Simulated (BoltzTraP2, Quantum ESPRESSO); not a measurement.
# Carriers in NiO2, part 4 of 7

Aim: where do the bands of NiO2 have their extrema, how heavy are electrons and holes, and what Seebeck coefficient follows?

Quantum ESPRESSO 7.5; DFT PBEsol, scalar-relativistic, plane waves, PseudoDojo norm-conserving pseudopotentials.

So far, gap on the ground-state mesh (eV): step 2 (a first look on a coarse mesh) 0.935; step 3 (relaxing the structure) 0.932. The relaxed cell has a = 2.785, c = 4.777 Å (conventional setting).

### 6. Bands along a path

Eigenvalues along a path through the zone show the dispersion between the points of the mesh.

A path through the symmetry points, for the eye.

The input, bands.in:

```
 &control
  verbosity = 'high'
    calculation='bands',
    prefix='x',
    outdir='./tmp',
    pseudo_dir='./pseudo',
 /
 &system
  nbnd = 24
    ibrav=0,
    nat=3,
    ntyp=2,
    ecutwfc=98.0,
    occupations='fixed',
 /
 &electrons
  diago_full_acc = .true.
  diago_thr_init = 1.0d-9
    conv_thr=1.0d-12,
    mixing_beta=0.7,
    electron_maxstep=100,
 /
ATOMIC_SPECIES
 Ni     58.6934  Ni.upf
 O      15.9990  O.upf
CELL_PARAMETERS angstrom
     2.785240992    0.000000000    0.000000000
    -1.392620497    2.412089455    0.000000000
     0.000000000    0.000000000    4.777265325
ATOMIC_POSITIONS crystal
 Ni     0.000000000   0.000000000   0.500000000
 O      0.666666667   0.333333333   0.694833100
 O      0.333333333   0.666666667   0.305166900
K_POINTS crystal
 75
   0.000000000  0.000000000  0.000000000 1
   0.062500000  0.000000000  0.000000000 1
   0.125000000  0.000000000  0.000000000 1
   0.187500000  0.000000000  0.000000000 1
   0.250000000  0.000000000  0.000000000 1
   0.312500000  0.000000000  0.000000000 1
   0.375000000  0.000000000  0.000000000 1
   0.437500000  0.000000000  0.000000000 1
      [... 67 more points cut here ...]
```

Started as:

```sh
$ OMP_NUM_THREADS=1 mpirun -n 4 pw.x -nk 4 -in bands.in > bands.out
```

The program printed:

```text
[banner, memory and clock lines left out]
Program PWSCF v.7.5

     Atomic positions and unit cell read from directory:
     ./tmp/x.save/

     Message from routine setup:
     using ibrav=0 with symmetry is DISCOURAGED, use correct ibrav instead

     G-vector sticks info

     bravais-lattice index     =            0
     lattice parameter (alat)  =       5.2633  a.u.
     unit-cell volume          =     216.5869 (a.u.)^3
     number of atoms/cell      =            3
     number of atomic types    =            2
     number of electrons       =        30.00
     number of Kohn-Sham states=           24
     kinetic-energy cutoff     =      98.0000  Ry
     charge density cutoff     =     392.0000  Ry
     Exchange-correlation= PBESOL
                           (   1   4  10   8   0   0   0)

     celldm(1)=   5.263343  celldm(2)=   0.000000  celldm(3)=   0.000000
     celldm(4)=   0.000000  celldm(5)=   0.000000  celldm(6)=   0.000000

     crystal axes: (cart. coord. in units of alat)
               a(1) = (   1.000000   0.000000   0.000000 )
               a(2) = (  -0.500000   0.866025   0.000000 )
               a(3) = (   0.000000   0.000000   1.715207 )

     reciprocal axes: (cart. coord. in units 2 pi/alat)
               b(1) = (  1.000000  0.577350 -0.000000 )
               b(2) = (  0.000000  1.154701  0.000000 )
               b(3) = (  0.000000 -0.000000  0.583020 )

     PseudoPot. # 1 for Ni read from file:
     ./pseudo/Ni.upf
     Pseudo is Norm-conserving + core correction, Zval = 18.0
     Using radial grid of 1356 points,  6 beta functions with:
                l(1) =   0
                l(2) =   0
                l(3) =   1
                l(4) =   1
                l(5) =   2
                l(6) =   2

     PseudoPot. # 2 for O  read from file:
     ./pseudo/O.upf
     Pseudo is Norm-conserving + core correction, Zval =  6.0
     Using radial grid of  936 points,  5 beta functions with:
                l(1) =   0
                l(2) =   0
                l(3) =   1
                l(4) =   1
                l(5) =   2

     atomic species   valence    mass     pseudopotential
     Ni               18.00    58.69340     Ni( 1.00)
     O                 6.00    15.99900     O ( 1.00)

     12 Sym. Ops., with inversion, found

   Cartesian axes

     site n.     atom                  positions (alat units)
         1        Ni     tau(   1) = (   0.0000000   0.0000000   0.8576036  )
         2        O      tau(   2) = (   0.5000000   0.2886751   1.1917827  )
         3        O      tau(   3) = (  -0.0000000   0.5773503   0.5234245  )

   Crystallographic axes

     site n.     atom                  positions (cryst. coord.)
         1        Ni     tau(   1) = (  0.0000000  0.0000000  0.5000000  )
         2        O      tau(   2) = (  0.6666667  0.3333333  0.6948331  )
         3        O      tau(   3) = (  0.3333333  0.6666667  0.3051669  )

     number of k points=    75
                       cart. coord. in units 2pi/alat
        k(    1) = (   0.0000000   0.0000000   0.0000000), wk =   0.0266667
        k(    2) = (   0.0625000   0.0360844   0.0000000), wk =   0.0266667
        k(    3) = (   0.1250000   0.0721688   0.0000000), wk =   0.0266667
        k(    4) = (   0.1875000   0.1082532   0.0000000), wk =   0.0266667
        k(    5) = (   0.2500000   0.1443376   0.0000000), wk =   0.0266667
        k(    6) = (   0.3125000   0.1804220   0.0000000), wk =   0.0266667
        [...]

                       cryst. coord.
        k(    1) = (   0.0000000   0.0000000   0.0000000), wk =   0.0266667
        k(    2) = (   0.0625000   0.0000000   0.0000000), wk =   0.0266667
        k(    3) = (   0.1250000   0.0000000   0.0000000), wk =   0.0266667
        k(    4) = (   0.1875000  -0.0000000   0.0000000), wk =   0.0266667
        k(    5) = (   0.2500000   0.0000000   0.0000000), wk =   0.0266667
        k(    6) = (   0.3125000   0.0000000   0.0000000), wk =   0.0266667
        [...]

     Dense  grid:    28413 G-vectors     FFT dimensions: (  36,  36,  60)

     Dynamical RAM for                 wfc:       1.30 MB

     Dynamical RAM for     wfc (w. buffer):       1.30 MB

     Dynamical RAM for           str. fact:       0.87 MB

     Dynamical RAM for           local pot:       0.00 MB

     Dynamical RAM for          nlocal pot:       2.38 MB

     Dynamical RAM for                qrad:       3.18 MB

     Dynamical RAM for          rho,v,vnew:       3.08 MB

     Dynamical RAM for           G-vectors:       1.84 MB

     Dynamical RAM for          h,s,v(r/c):       0.11 MB

     Dynamical RAM for          <psi|beta>:       0.02 MB

     Dynamical RAM for                 psi:       2.60 MB

     Dynamical RAM for                hpsi:       2.60 MB

     Dynamical RAM for      wfcinit/wfcrot:       2.61 MB

     The potential is recalculated from file :
     ./tmp/x.save/charge-density

     Starting wfcs are   18 randomized atomic wfcs +    6 random wfcs

     Band Structure Calculation
     Davidson diagonalization with overlap

     Computing kpt #:     1  of    19 on this pool

     Computing kpt #:     2  of    19 on this pool

     Computing kpt #:     3  of    19 on this pool

     Computing kpt #:     4  of    19 on this pool

     Computing kpt #:     5  of    19 on this pool

     Computing kpt #:     6  of    19 on this pool

     Computing kpt #:     7  of    19 on this pool

     Computing kpt #:     8  of    19 on this pool

     Computing kpt #:     9  of    19 on this pool

     Computing kpt #:    10  of    19 on this pool

     Computing kpt #:    11  of    19 on this pool

     Computing kpt #:    12  of    19 on this pool

     Computing kpt #:    13  of    19 on this pool

     Computing kpt #:    14  of    19 on this pool

     Computing kpt #:    15  of    19 on this pool

     Computing kpt #:    16  of    19 on this pool

     Computing kpt #:    17  of    19 on this pool

     Computing kpt #:    18  of    19 on this pool

     Computing kpt #:    19  of    19 on this pool

     ethr =  1.00E-09,  avg # of iterations = 19.1

     End of band structure calculation

          k = 0.0000 0.0000 0.0000 (  3539 PWs)   bands (ev):

   -96.9675 -57.5454 -57.5454 -57.2719 -12.7667 -10.1789   1.1598   1.2456
     1.2456   4.8969   4.8969   5.8245   5.8245   6.0233   6.7282   9.2647
     9.2647  14.5989  18.0145  21.2042  26.7532  26.7532  29.7985  31.0630

          k = 0.0625 0.0361 0.0000 (  3551 PWs)   bands (ev):

   -96.9673 -57.5475 -57.5459 -57.2716 -12.7126 -10.1836   1.2159   1.2271
     1.2788   4.7005   4.7573   5.7592   5.9328   6.1050   6.7562   9.1328
     9.2321  14.7795  18.2148  21.2333  26.2651  26.8790  29.0814  31.2417

          k = 0.1250 0.0722 0.0000 (  3573 PWs)   bands (ev):

   -96.9667 -57.5536 -57.5474 -57.2708 -12.5545 -10.1981   1.1724   1.3740
     1.3933   4.1644   4.4743   5.6541   6.1150   6.2885   6.7785   8.7919
     9.1529  15.2752  18.7570  21.3137  25.2188  27.2234  27.8878  30.9151

          k = 0.1875 0.1083 0.0000 (  3580 PWs)   bands (ev):

   -96.9659 -57.5626 -57.5496 -57.2695 -12.3058 -10.2241   1.1239   1.5171
     1.6613   3.4428   4.1887   5.5790   6.2161   6.4239   6.7305   8.4061
     9.0741  15.9788  19.4977  21.4251  24.1148  26.7230  27.6814  29.2629

     [... levels at further points cut ...]
          k = 0.3333 0.5774 0.0000 (  3564 PWs)   bands (ev):

   -96.9618 -57.5841 -57.5841 -57.2630 -10.5961 -10.5961   1.2238   1.2238
     1.6733   3.4584   3.4584   4.1305   5.2249   6.3127   6.3127   8.3740
     8.3740  20.9093  21.8135  21.8135  22.4614  23.9723  24.7670  24.7670

     XML data file, pseudopotentials, collected wavefunctions
```

Elapsed: 9.7 s, on 4 MPI ranks of Arm Neoverse V2, shared host; peak memory 0.09 GiB; 38 s of CPU time.

The electronic bands at the labelled points (eV, zero at the Fermi or highest occupied level of the dense run; v1 is the highest filled band, c1 the lowest empty one):

```
    point     v4     v3     v2     v1    c1    c2
        Γ  -1.23  -1.23  -1.03  -0.33  2.21  2.21
  halfway  -1.55  -0.89  -0.75  -0.44  1.15  1.98
        M  -2.20  -1.75  -1.68  -1.03  1.54  2.13
  halfway  -2.53  -1.71  -1.28  -0.67  1.45  1.65
        K  -2.93  -1.83  -0.74  -0.74  1.32  1.32
  halfway  -1.48  -1.31  -0.64  -0.32  1.36  1.55
        Γ  -1.23  -1.23  -1.03  -0.33  2.21  2.21
  halfway  -1.58  -1.24  -1.24  -0.16  2.22  2.22
        A  -2.06  -1.25  -1.25  -0.08  2.23  2.23
  halfway  -1.53  -1.04  -0.87  -0.33  1.03  1.96
        L  -1.76  -1.75  -1.70  -1.09  1.54  2.08
  halfway  -2.39  -1.71  -1.20  -0.78  1.55  1.72
        H  -3.10  -1.82  -0.81  -0.81  1.52  1.52
  halfway  -1.47  -1.30  -0.58  -0.49  1.12  1.68
        A  -2.06  -1.25  -1.25  -0.08  2.23  2.23
jump to L  -1.76  -1.75  -1.70  -1.09  1.54  2.08
  halfway  -1.99  -1.75  -1.68  -1.05  1.54  2.10
        M  -2.20  -1.75  -1.68  -1.03  1.54  2.13
jump to H  -3.10  -1.82  -0.81  -0.81  1.52  1.52
  halfway  -3.02  -1.83  -0.78  -0.78  1.42  1.42
        K  -2.93  -1.83  -0.74  -0.74  1.32  1.32
```

The electronic bands as a text plot (rows in eV):

```
    2.1 |+++++++++          ++++++++++++++++          +++++++
    1.7 |  +      ++       ++       +       ++     ++++
    1.4 |   +  +++++++++++++         +  ++++++++++++     ++++++++
    1.1 |    ++                       ++            ++
    0.7 |
    0.4 |
    0.1 |                         ****                ***
   -0.3 |*****         ***********    *              *
   -0.6 |  ****   *****   * *          *     ** ******         **
   -1.0 |*********  * *  * *****    ********* ***  *  ** ******
   -1.3 |***   *  **   ** ************ **   **   ** *****
   -1.6 |   *** ***** *****      *  **** ****** ***** *  ****
   -2.0 |      *     *   *        **    ** *   *       ** ** ****
   -2.3 |**     ***    **    *******        **   **    **   *
   -2.6 |  *       ** *             *         * *
   -3.0 |  ***  **   *      *       ***  ***   *      *  ********
   -3.3 |     **           *           **            *
   -3.6 |   *     *****   **         *      **********       ****
   -4.0 |      *****   ***            ******* * *****    ****
   -4.3 |    **   **      *                 **
   -4.6 |        *                               ****       *
   -5.0 |    ****   * *****          ** ****  * *    **  ***
   -5.3 |   *        *     *      ***  *       *       **    ****
   -5.6 |***                ******
         Γ       M   K        Γ   A       L    H       A|L M|H  K
```

The path shows an indirect gap of 1.03 eV (valence top between A and L, conduction bottom between A and L). The least direct gap is 1.36 eV.

### 7. Search between mesh points

An extremum need not lie on a mesh point. Small steps around each candidate give slope and curvature, and a Newton step moves towards the true extremum.

bands.in: that of step 6 with these lines changed.

```diff
@@ -34,11 +34,11 @@
 K_POINTS crystal
- 75
-   0.000000000  0.000000000  0.000000000 1
-   0.062500000  0.000000000  0.000000000 1
-   0.125000000  0.000000000  0.000000000 1
-   0.187500000  0.000000000  0.000000000 1
-   0.250000000  0.000000000  0.000000000 1
-   0.312500000  0.000000000  0.000000000 1
-   0.375000000  0.000000000  0.000000000 1
-   0.437500000  0.000000000  0.000000000 1
-      [... 67 more points cut here ...]
+ 57
+   0.000000000  0.277777778 -0.250000000 1
+   0.032075015  0.261740270 -0.250000000 1
+   0.000000000  0.305555556 -0.250000000 1
+   0.000000000  0.277777778 -0.194984704 1
+   0.022680461  0.286079402 -0.250000000 1
+   0.022680461  0.246795692 -0.250000000 1
+   0.022680461  0.266437547 -0.211098311 1
+   0.022680461  0.266437547 -0.288901689 1
+      [... 49 more points cut here ...]
```

The program printed:

```text
[banner, memory and clock lines left out]
Program PWSCF v.7.5

     Atomic positions and unit cell read from directory:
     ./tmp/x.save/

     Message from routine setup:
     using ibrav=0 with symmetry is DISCOURAGED, use correct ibrav instead

     G-vector sticks info

     bravais-lattice index     =            0
     lattice parameter (alat)  =       5.2633  a.u.
     unit-cell volume          =     216.5869 (a.u.)^3
     number of atoms/cell      =            3
     number of atomic types    =            2
     number of electrons       =        30.00
     number of Kohn-Sham states=           24
     kinetic-energy cutoff     =      98.0000  Ry
     charge density cutoff     =     392.0000  Ry
     Exchange-correlation= PBESOL
                           (   1   4  10   8   0   0   0)

     celldm(1)=   5.263343  celldm(2)=   0.000000  celldm(3)=   0.000000
     celldm(4)=   0.000000  celldm(5)=   0.000000  celldm(6)=   0.000000

     crystal axes: (cart. coord. in units of alat)
               a(1) = (   1.000000   0.000000   0.000000 )
               a(2) = (  -0.500000   0.866025   0.000000 )
               a(3) = (   0.000000   0.000000   1.715207 )

     reciprocal axes: (cart. coord. in units 2 pi/alat)
               b(1) = (  1.000000  0.577350 -0.000000 )
               b(2) = (  0.000000  1.154701  0.000000 )
               b(3) = (  0.000000 -0.000000  0.583020 )

     PseudoPot. # 1 for Ni read from file:
     ./pseudo/Ni.upf
     Pseudo is Norm-conserving + core correction, Zval = 18.0
     Using radial grid of 1356 points,  6 beta functions with:
                l(1) =   0
                l(2) =   0
                l(3) =   1
                l(4) =   1
                l(5) =   2
                l(6) =   2

     PseudoPot. # 2 for O  read from file:
     ./pseudo/O.upf
     Pseudo is Norm-conserving + core correction, Zval =  6.0
     Using radial grid of  936 points,  5 beta functions with:
                l(1) =   0
                l(2) =   0
                l(3) =   1
                l(4) =   1
                l(5) =   2

     atomic species   valence    mass     pseudopotential
     Ni               18.00    58.69340     Ni( 1.00)
     O                 6.00    15.99900     O ( 1.00)

     12 Sym. Ops., with inversion, found

   Cartesian axes

     site n.     atom                  positions (alat units)
         1        Ni     tau(   1) = (   0.0000000   0.0000000   0.8576036  )
         2        O      tau(   2) = (   0.5000000   0.2886751   1.1917827  )
         3        O      tau(   3) = (  -0.0000000   0.5773503   0.5234245  )

   Crystallographic axes

     site n.     atom                  positions (cryst. coord.)
         1        Ni     tau(   1) = (  0.0000000  0.0000000  0.5000000  )
         2        O      tau(   2) = (  0.6666667  0.3333333  0.6948331  )
         3        O      tau(   3) = (  0.3333333  0.6666667  0.3051669  )

     number of k points=    57
                       cart. coord. in units 2pi/alat
        k(    1) = (   0.0000000   0.3207501  -0.1457550), wk =   0.0350877
        k(    2) = (   0.0320750   0.3207501  -0.1457550), wk =   0.0350877
        k(    3) = (   0.0000000   0.3528252  -0.1457550), wk =   0.0350877
        k(    4) = (   0.0000000   0.3207501  -0.1136800), wk =   0.0350877
        k(    5) = (   0.0226805   0.3434306  -0.1457550), wk =   0.0350877
        k(    6) = (   0.0226805   0.2980697  -0.1457550), wk =   0.0350877
        [...]

                       cryst. coord.
        k(    1) = (   0.0000000   0.2777778  -0.2500000), wk =   0.0350877
        k(    2) = (   0.0320750   0.2617403  -0.2500000), wk =   0.0350877
        k(    3) = (   0.0000000   0.3055556  -0.2500000), wk =   0.0350877
        k(    4) = (   0.0000000   0.2777778  -0.1949847), wk =   0.0350877
        k(    5) = (   0.0226805   0.2860794  -0.2500000), wk =   0.0350877
        k(    6) = (   0.0226805   0.2467957  -0.2500000), wk =   0.0350877
        [...]

     Dense  grid:    28413 G-vectors     FFT dimensions: (  36,  36,  60)

     Dynamical RAM for                 wfc:       1.30 MB

     Dynamical RAM for     wfc (w. buffer):       1.30 MB

     Dynamical RAM for           str. fact:       0.87 MB

     Dynamical RAM for           local pot:       0.00 MB

     Dynamical RAM for          nlocal pot:       2.38 MB

     Dynamical RAM for                qrad:       3.18 MB

     Dynamical RAM for          rho,v,vnew:       3.08 MB

     Dynamical RAM for           G-vectors:       1.84 MB

     Dynamical RAM for          h,s,v(r/c):       0.11 MB

     Dynamical RAM for          <psi|beta>:       0.02 MB

     Dynamical RAM for                 psi:       2.60 MB

     Dynamical RAM for                hpsi:       2.60 MB

     Dynamical RAM for      wfcinit/wfcrot:       2.61 MB

     The potential is recalculated from file :
     ./tmp/x.save/charge-density

     Starting wfcs are   18 randomized atomic wfcs +    6 random wfcs

     Band Structure Calculation
     Davidson diagonalization with overlap

     Computing kpt #:     1  of    15 on this pool

     Computing kpt #:     2  of    15 on this pool

     Computing kpt #:     3  of    15 on this pool

     Computing kpt #:     4  of    15 on this pool

     Computing kpt #:     5  of    15 on this pool

     Computing kpt #:     6  of    15 on this pool

     Computing kpt #:     7  of    15 on this pool

     Computing kpt #:     8  of    15 on this pool

     Computing kpt #:     9  of    15 on this pool

     Computing kpt #:    10  of    15 on this pool

     Computing kpt #:    11  of    15 on this pool

     Computing kpt #:    12  of    15 on this pool

     Computing kpt #:    13  of    15 on this pool

     Computing kpt #:    14  of    15 on this pool

     Computing kpt #:    15  of    15 on this pool

     ethr =  1.00E-09,  avg # of iterations = 17.4

     End of band structure calculation

          k = 0.0000 0.3208-0.1458 (  3542 PWs)   bands (ev):

   -96.9645 -57.5780 -57.5533 -57.2673 -11.8103 -10.3189   0.9305   1.7443
     2.0331   2.7672   3.9196   5.4893   6.1120   6.1147   6.7243   7.9608
     9.0171  17.6641  19.7565  21.7657  23.1229  25.2169  26.4802  28.2081

          k = 0.0321 0.3208-0.1458 (  3543 PWs)   bands (ev):

   -96.9645 -57.5780 -57.5536 -57.2673 -11.8024 -10.3196   0.9379   1.7278
     2.0500   2.7760   3.8792   5.4963   6.0215   6.2018   6.7226   7.9745
     8.9968  17.6772  19.7859  21.7862  23.1149  25.2006  26.4314  28.2794

          k = 0.0000 0.3528-0.1458 (  3535 PWs)   bands (ev):

   -96.9641 -57.5826 -57.5544 -57.2666 -11.6540 -10.3410   0.8747   1.8070
     1.9107   2.8243   3.8844   5.4392   5.9863   6.0189   6.6326   7.9980
     9.0306  18.0060  19.8888  21.7427  22.9861  24.9285  26.1369  28.2652

          k = 0.0000 0.3208-0.1137 (  3545 PWs)   bands (ev):

   -96.9645 -57.5780 -57.5533 -57.2673 -11.8192 -10.3071   0.9612   1.7452
     2.0341   2.7058   3.9184   5.4807   6.1116   6.1364   6.7062   7.9974
     9.0227  17.5261  20.0209  21.6066  23.0424  25.4696  26.3817  28.2081

     [... levels at further points cut ...]
          k = 0.0000 0.1056-0.2688 (  3553 PWs)   bands (ev):

   -96.9671 -57.5499 -57.5465 -57.2713 -12.5867 -10.3061   1.1587   1.3197
     1.7952   4.4696   4.6276   5.2628   5.7162   6.0102   7.0472   8.9934
     9.2132  16.7425  17.2552  20.6338  25.8928  27.0134  28.0645  28.6599

     XML data file, pseudopotentials, collected wavefunctions
```

Run time: 7.7 s. Hardware: 4 MPI ranks; peak memory 0.09 GiB.

(Part 4 of 7 ends here.)

[Launcher and loader lines and one remark on files are left out of these logs.]

[Logs are printed without paths, hosts, clocks, repeated set-up lines and the standing remarks that a program may print on its own settings, such as how far it seeks lower states.]

[Hosts, paths, dates, database ids (printed as entryN), source tags and the programs' standing remarks are cut or masked in the printed files.]
